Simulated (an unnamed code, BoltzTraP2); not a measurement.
## SiC (Moissanite 3C): polar coupling, polarons and model mobilities: linear response at Γ

unnamed code; DFT LDA, scalar-relativistic, plane waves, PAW.

The response to fields and displacements at Γ gives ε∞, the Born charges and the optical modes.

Contents of input.yaml:

```yaml
crystal:
  lattice:
    - [0.0, 2.179, 2.179]
    - [2.179, 0.0, 2.179]
    - [2.179, 2.179, 0.0]
  atoms:
    - { symbol: Si, position: [0.0, 0.0, 0.0] }
    - { symbol: C, position: [0.75, 0.75, 0.75] }
kpoints:
  mp_grid: { grid: [10, 10, 10] }
hamiltonian:
  xc: lda
scf:
  occupations: { method: fixed }
output:
  eigenvalues: true
phonons:
  method: dfpt
  dielectric: true
  rigid_motions: translations
```

Command:

```bash
$ dft run input.yaml --threads 4 --pin off --max-ram 9216MiB --backend cpu --events-out ev --progress --plain --runs-dir out
```

Before running it: what should come out for the Born charge?

Neutrality makes the Born charges add up to zero. The most electronegative element, C, alone carries negative charge.

This step gave:

| --- | --- |
| CBM k | -0.5, 0, -0.5 |
| Γ frequencies | 0, 0, 0, 779.5, 779.5, 779.5 cm⁻¹ (negative: imaginary), no LO-TO term |

ε∞:

```
6.97 0.00 0.00
0.00 6.97 0.00
0.00 0.00 6.97
```

ε₀ (ions relaxed, fixed cell):

```
10.41  0.00  0.00
 0.00 10.41  0.00
 0.00  0.00 10.41
```

Born charge (rows field, columns displacement) (e), principal values of the symmetric part by kind of site:

| atom | atoms with these values | low | middle | high | mean |
| --- | --- | --- | --- | --- | --- |
| Si1 | 1 | 2.72 | 2.72 | 2.72 | 2.72 |
| C2 | 1 | -2.72 | -2.72 | -2.72 | -2.72 |

In full for C2:

```
-2.72  0.00  0.00
 0.00 -2.72  0.00
 0.00  0.00 -2.72
```

Transverse modes. Infrared lines, with heights relative to the strongest:

| position (cm⁻¹) | label | IR intensity ((D/A)^2/amu), degenerate modes summed, relative |
| --- | --- | --- |
| 780 | T2 | 100 |

No LO-TO term; unit eigenvectors of the mass-weighted matrix. Modes at Γ, with each element's share of the kinetic energy:

| mode | frequency (cm⁻¹) | symmetry | Si % | C % |
| --- | --- | --- | --- | --- |
| 1 | 0.0 | T2 | 70 | 30 |
| 2 | 0.0 | T2 | 70 | 30 |
| 3 | 0.0 | T2 | 70 | 30 |
| 4 | 779.5 | T2 | 30 | 70 |
| 5 | 779.5 | T2 | 30 | 70 |
| 6 | 779.5 | T2 | 30 | 70 |

Displacements in mode 6 (779.5 cm⁻¹), the largest set to 1:
```
Si1  0.00 -0.43  0.00
C2   0.00  1.00  0.00
```

Measured cost: 7.6 s on 4 threads of Arm Neoverse V1, shared host (unnamed code, DFPT phonons, LDA, SiC, 2 atoms, k-mesh 10×10×10, cutoff 420 eV).

[Launcher and loader lines and one remark on files are left out of these logs.]

[Logs are printed without paths, hosts, clocks, repeated set-up lines and the standing remarks that a program may print on its own settings, such as how far it seeks lower states.]

[Hosts, paths, dates, database ids (printed as entryN), source tags and the programs' standing remarks are cut or masked in the printed files.]
